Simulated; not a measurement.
## ZrRh (Pm-3m): phonons and vibrational spectra

Task: relax ZrRh (Pm-3m), then find its harmonic phonons.

Calculated with an electronic-structure code; DFT PBEsol, scalar-relativistic, plane waves, PAW; PAW set soft_1.

Report form: the programs' logs are mostly left out.

### 1. Starting point

The structure is cubic, space group Pm-3m (No. 221). The conventional cell has a = 3.255 Å, b = 3.255 Å, c = 3.255 Å, α = 90.00°, β = 90.00°, γ = 90.00°. Nearest to Zr lie 8 Rh at 2.82 Å. Rh has 8 Zr at 2.82 Å nearest. Farther neighbours are not listed.

### 2. Bringing the structure to rest

Harmonic phonons are second derivatives at a point where the forces vanish, and they are wanted at zero stress, so atoms and cell are relaxed first.

File input.yaml:

```yaml
crystal:
  lattice:
    - [3.255, 0.0, 0.0]
    - [0.0, 3.255, 0.0]
    - [0.0, 0.0, 3.255]
  atoms:
    - { symbol: Zr, position: [0.5, 0.5, 0.5] }
    - { symbol: Rh, position: [0.0, 0.0, 0.0] }
kpoints:
  mp_grid: { grid: [14, 14, 14] }
hamiltonian:
  xc: pbesol
  pseudopotentials: { kind: paw, paw: { folder: soft_1 }, xc_functional: pbe }
scf:
  occupations: { method: gaussian, width: 0.1 }
output:
  forces: true
  stress: true
  eigenvalues: true
relax:
  adjacent_minimum: "off"
  f_tol: 0.005
  max_steps: 80
  cell: { stress_tol: 0.05 }
```

Run with:

```sh
$ dft run input.yaml --threads 4 --pin off --max-ram 10240MiB --backend cpu --events-out ev --progress --plain --runs-dir out
```

Run time: 5.1 s. Hardware: 4 threads of Arm Neoverse V1, shared host; peak memory 0.39 GiB.

Little changed from the start: no atom moved by 0.005 Å and no cell edge by 0.1 %.

Numbers from this step:

| Quantity | Value |
| --- | --- |
| pressure | -6.89e-4 GPa |
| volume per atom | 17.23 Å³ |
| gap on the k-mesh | 0 eV |

In this step the volume went from 17.24 to 17.23 Å³/atom.

### 3. Relaxing to small forces for the phonons

Phonons need a cell at rest on their own settings, so the relaxation is repeated with tight tolerances on forces and stress on the k mesh and occupations of the first response run.

input.yaml, the sections that differ from step 2:

```yaml
crystal:
  lattice:
    - [3.2538496972, 0.0, 0.0]
    - [0.0, 3.2538496972, 0.0]
    - [0.0, 0.0, 3.2538496972]
  atoms:
    - { symbol: Zr, position: [0.5, 0.5, 0.5] }
    - { symbol: Rh, position: [0.0, 0.0, 0.0] }
kpoints:
  mp_grid: { grid: [16, 16, 16] }
scf:
  occupations: { method: methfessel_paxton, width: 0.2 }
relax:
  adjacent_minimum: "off"
  f_tol: 0.001
  max_steps: 60
  cell: { stress_tol: 0.01 }
# hamiltonian, output: as in step 2
```

It took 6.6 s on 4 threads; peak memory 0.41 GiB.

Little changed from the start: no atom moved by 0.005 Å and no cell edge by 0.1 %.

This step gave:

```
pressure : -2.27e-5 GPa
```

The forces vanish by symmetry and the pressure is 0.000 GPa, within the tolerances set. The cell now holds 17.23 Å³/atom.

### 4. Linear response at the zone centre

The zone centre comes first: it holds the modes that light can see, as far as symmetry allows. No field response is asked, since the mesh shows no gap.

input.yaml, the sections that differ from step 3:

```yaml
crystal:
  lattice:
    - [3.2539339008, 0.0, 0.0]
    - [0.0, 3.2539339008, 0.0]
    - [0.0, 0.0, 3.2539339008]
  atoms:
    - { symbol: Zr, position: [0.5, 0.5, 0.5] }
    - { symbol: Rh, position: [0.0, 0.0, 0.0] }
output:
  eigenvalues: true
phonons:
  method: dfpt
# kpoints, hamiltonian, scf: as in step 3
# relax: removed
```

Run time: 19 s. Hardware: 4 threads; peak memory 0.99 GiB; 70 s of CPU time.

Numbers from this step:

```
sum-rule residual before enforcement                    : 4.55e-5 eV/Å²
point group                                             : m-3m
highest optical mode at the zone centre (no LO-TO term) : 163.5 cm⁻¹
lowest optical zone-centre mode                         : 163.5 cm⁻¹
```

Patterns of degenerate modes are one choice out of their space. The modes at Γ (shares of kinetic energy by element, %):

```tsv
mode	frequency (cm⁻¹)	symmetry	Zr %	Rh %
1	0.0	acoustic	47	53
2	0.0	acoustic	47	53
3	0.0	acoustic	47	53
4	163.5	T1u	53	47
5	163.5	T1u	53	47
6	163.5	T1u	53	47
```

Displacements in mode 5 (163.5 cm⁻¹), the largest set to 1:
```
Zr1  0.00  1.00  0.19
Rh2  0.00 -0.89 -0.17
```

Before it was imposed, the acoustic sum rule was missed by 4.5e-5 eV/Å². Small misses are needed for a sound result but don't prove that mesh and cutoff are converged. The lowest optical mode is real, 163 cm⁻¹.

### 5. The dispersion

Stability and thermal properties need the whole zone. Linear response on a 4×4×4 q mesh gives force constants as far as a supercell of that size would.

Changes to input.yaml since step 4:

```diff
@@ -19 +19,8 @@
   method: dfpt
+  qmesh: [4, 4, 4]
+  temperatures: { t_max: 1000, t_step: 50 }
+  qpath:
+    path:
+      - [[0.0, 0.0, 0.0], [0.0, 0.5, 0.0], [0.5, 0.5, 0.0], [0.0, 0.0, 0.0], [0.5, 0.5, 0.5], [0.0, 0.5, 0.0]]
+      - [[0.5, 0.5, 0.5], [0.5, 0.5, 0.0]]
+    npoints: 10
```

The job ended after 10 min (4 threads; peak memory 3.6 GiB; 39 min of CPU time).

This step gave:

```yaml
sum_rule_residual_before_enforcement: 5.62e-5 eV/Å²
lowest_frequency_on_the_path: -49.84 cm⁻¹
highest_frequency_on_the_path_or_at_a_solved_wavevector: 223.1 cm⁻¹
lowest_mode_on_the_q_mesh_acoustic_modes_at_gamma_apart: -49.84 cm⁻¹
```

Frequencies (cm⁻¹) solved at each irreducible wavevector; negative means imaginary. Frequencies by wavevector, by row:

```tsv
q in reciprocal lattice units	star	mode 1	mode 2	mode 3	mode 4	mode 5	mode 6
0 0 0	1	0	0	0	163.5	163.5	163.5
0 0 0.25	6	52.8	52.8	96.8	149.3	149.3	165.4
0 0 -0.5	3	86.2	86.2	103	103	115.1	223.1
0 0.25 0.25	12	41.4	66.8	67.8	134.3	156.4	174.3
0 0.25 -0.5	12	44.3	68.9	83.3	115.5	162.3	213.7
0 -0.5 -0.5	3	53.4	53.4	70	124	198.3	198.3
0.25 0.25 0.25	8	-49.8	35.5	35.5	159.7	162.5	162.5
0.25 0.25 -0.5	12	28.2	65.8	74.3	141.2	160.1	203.7
0.25 -0.5 -0.5	6	51.5	78.6	78.6	152.7	195.4	195.4
-0.5 -0.5 -0.5	1	74.6	74.6	74.6	192.4	192.4	192.4
```

Interpolated from a 4×4×4 q mesh. The phonon branches at the labelled points (cm⁻¹):

```tsv
point	branch 1	branch 2	branch 3	branch 4	branch 5	branch 6
Γ	0	0	0	164	164	164
halfway	53	53	97	149	149	165
X	86	86	103	103	115	223
halfway	44	69	83	116	162	214
M	53	53	70	124	198	198
halfway	41	67	68	134	156	174
Γ	0	0	0	164	164	164
halfway	-50	36	36	160	162	162
R	75	75	75	192	192	192
halfway	28	66	74	141	160	204
X	86	86	103	103	115	223
jump to R	75	75	75	192	192	192
halfway	52	79	79	153	195	195
M	53	53	70	124	198	198
```

Tetrahedra on a 20×20×20 mesh, mean over bins of 5 cm-1. Interpolated from a 4×4×4 q mesh. Phonon density of states against wavenumber; read off at these points:

```tsv
wavenumber (cm⁻¹)	phonon density of states (1/cm⁻¹/cell)
-52	0
-42	0.00147
-32	0.00181
-22	0.00173
-12	0.0017
-8	0.00178
2	0.00229
12	0.00411
22	0.00839
32	0.0210
42	0.0452
52	0.0473
62	0.0593
72	0.0747
82	0.0205
88	0.00972
98	0.00712
108	0.00299
118	0.0129
128	0.0287
138	0.0406
148	0.0308
158	0.0312
168	0.0352
178	0.0285
182	0.0285
192	0.0428
202	0.0218
212	0.0113
222	0.00198
```

The partial phonon density of states has structure finer than the step of the table below, so its rows give means over 10 cm⁻¹, whole bins alone (the curve runs from -57 to 239 cm⁻¹). Peaks (cm⁻¹: height): Rh 73.1: 0.0668, 158.6: 0.0108; Zr 62.0: 0.0114, 136.3: 0.0293, 147.5: 0.0310, 158.6: 0.0323, 169.8: 0.0282, 179.1: 0.0303, 194.0: 0.0425.

Phonopy on the run's constants, 17x17x17 mesh, Gaussian sigma 2.1 cm-1. Interpolated from a 4×4×4 q mesh. The partial phonon density of states by wavenumber; means over each step; values in 1/cm⁻¹/cell:

```tsv
wavenumber (cm⁻¹)	Rh	Zr
-50	7.2e-4	1.4e-4
-40	0.00127	2.3e-4
-30	0.00232	4.2e-4
-20	0.00173	3.4e-4
-10	8.6e-4	1.2e-4
0	1.8e-4	1.3e-4
10	0.00195	6.3e-4
20	0.00660	0.00241
30	0.0138	0.00412
40	0.0298	0.00670
50	0.0371	0.00833
60	0.0446	0.0111
70	0.0567	0.00871
80	0.0377	0.00382
90	0.00908	0.00134
100	0.00561	8.8e-4
110	9.7e-4	0.00429
120	0.00259	0.0194
130	0.00578	0.0251
140	0.00849	0.0249
150	0.00824	0.0224
160	0.00830	0.0246
170	0.00654	0.0247
180	0.00335	0.0257
190	0.00266	0.0330
200	0.00214	0.0277
210	6.9e-4	0.0135
220	1.3e-4	0.00523
230	6.0e-7	1.0e-4
```

Second derivatives of the energy by pair, one row for each kind of neighbour of each atom listed. Each entry sums the pair over the periodic images of the supercell that the q mesh stands for, and in a polar crystal it holds the long-range dipole part too. Force constants by pair, by row:

```tsv
atom	neighbour	distance (Å)	third of the trace (eV/Å²)	along the pair's line (eV/Å²)
Zr1	itself	0	8.082	–
Zr1	Rh	2.818	-0.4546	-1.702
Zr1	Zr	3.254	-0.5976	-2.221
Zr1	Zr	4.602	-0.025	-0.1207
Zr1	Rh	5.396	-0.0461	-0.2165
Zr1	Zr	5.636	-0.0432	-0.0168
Zr1	Zr	6.508	0.2787	0.7797
Zr1	Rh	7.092	-0.0066	-0.0369
Zr1	Zr	7.276	0.003	0.042
Rh2	itself	0	2.749	–
Rh2	Zr	2.818	-0.4546	-1.702
Rh2	Rh	3.254	0.2394	-0.0041
Rh2	Rh	4.602	0.0507	0.1356
Rh2	Zr	5.396	-0.0461	-0.2165
Rh2	Rh	5.636	-0.0125	-0.0241
Rh2	Rh	6.508	0.2094	0.6604
Rh2	Zr	7.092	-0.0066	-0.0369
Rh2	Rh	7.276	0.0027	-0.0065
```

Symmetry leaves 10 wavevectors to solve. The lowest mode among them, the acoustic zeros apart, lies at q = (0.25, 0.25, 0.25) and is imaginary, 49.8i cm⁻¹, so the energy falls along it.

### 6. Another isotope

An isotope changes the mass and not the force constants, so no new electronic calculation is needed; the shifts show which modes move this element.

The same force constants with the mass of Zr changed from 91.222 to 95.908 u (phonopy, no LO-TO term). Both lists are sorted by frequency; levels can cross, so a row need not hold one and the same mode. Modes under 3 cm⁻¹ are left out. Isotope shifts, by row:

```tsv
q	rank	natural mass (cm⁻¹)	changed mass (cm⁻¹)
0 0 0	4	163.5	161.3
0 0 0	5	163.5	161.3
0 0 0	6	163.5	161.3
0 0 0.25	1	52.76	52.15
0 0 0.25	2	52.76	52.15
0 0 0.25	3	96.85	96.63
0 0 0.25	4	149.3	147.3
0 0 0.25	5	149.3	147.3
0 0 0.25	6	165.4	161.7
0 0 -0.5	1	86.25	86.25
0 0 -0.5	2	86.25	86.25
0 0 -0.5	3	103	100.5
0 0 -0.5	4	103	100.5
0 0 -0.5	5	115.1	115.1
0 0 -0.5	6	223.1	217.6
0 0.25 0.25	1	41.4	41.13
0 0.25 0.25	2	66.83	66.22
0 0.25 0.25	3	67.8	67.61
0 0.25 0.25	4	134.3	132.2
0 0.25 0.25	5	156.4	152.9
0 0.25 0.25	6	174.3	171.2
```

A mode of this element alone would shift by -2.47 %. The highest zone-centre frequency without the field goes from 163.5 to 161.3 cm⁻¹ (-1.3 %). The product of the frequency ratios over all optical modes at Γ is 0.961; the product rule, (m/m′)^(3k/2) (M′/M)^(3/2) with k = 1 such atoms and M the mass of the cell, gives 0.961.

### 7. What came out

```json
{"space group after relaxation (within 0.01 Å)": "Pm-3m", "volume per atom": "17.2 Å³", "electronic character": "no gap on this mesh", "highest optical mode at the zone centre (no LO-TO term)": "163 cm⁻¹", "lowest optical zone-centre mode": "163 cm⁻¹", "lowest mode on the q mesh (acoustic modes at Γ apart)": "-49.8 cm⁻¹", "highest frequency on the path or at a solved wavevector": "223 cm⁻¹", "imaginary modes on the 4×4×4 q mesh": "yes"}
```

**Reading.** Modes are clearly imaginary (beyond 10i cm⁻¹) at 1 of the 10 irreducible wavevectors, most at q = (0.25, 0.25, 0.25) (49.8i cm⁻¹), so this structure is not a minimum of the energy. The optical modes at Γ form one degenerate level at 163 cm⁻¹. With no gap, or one that is small against the smearing, the frequencies hang on the k mesh and the smearing, most of all near Kohn anomalies. The phonon runs are without spin polarisation, although the cell has an odd electron count. The PAW files were made for PBE and serve the other functionals too. These are harmonic frequencies at zero temperature: anharmonic shifts, linewidths and thermal expansion are left out.

[Logs are printed without paths, hosts, clocks, repeated set-up lines and the standing remarks that a program may print on its own settings, such as how far it seeks lower states.]

[Hosts, paths, dates, database ids (printed as entryN), source tags and the programs' standing remarks are cut or masked in the printed files.]
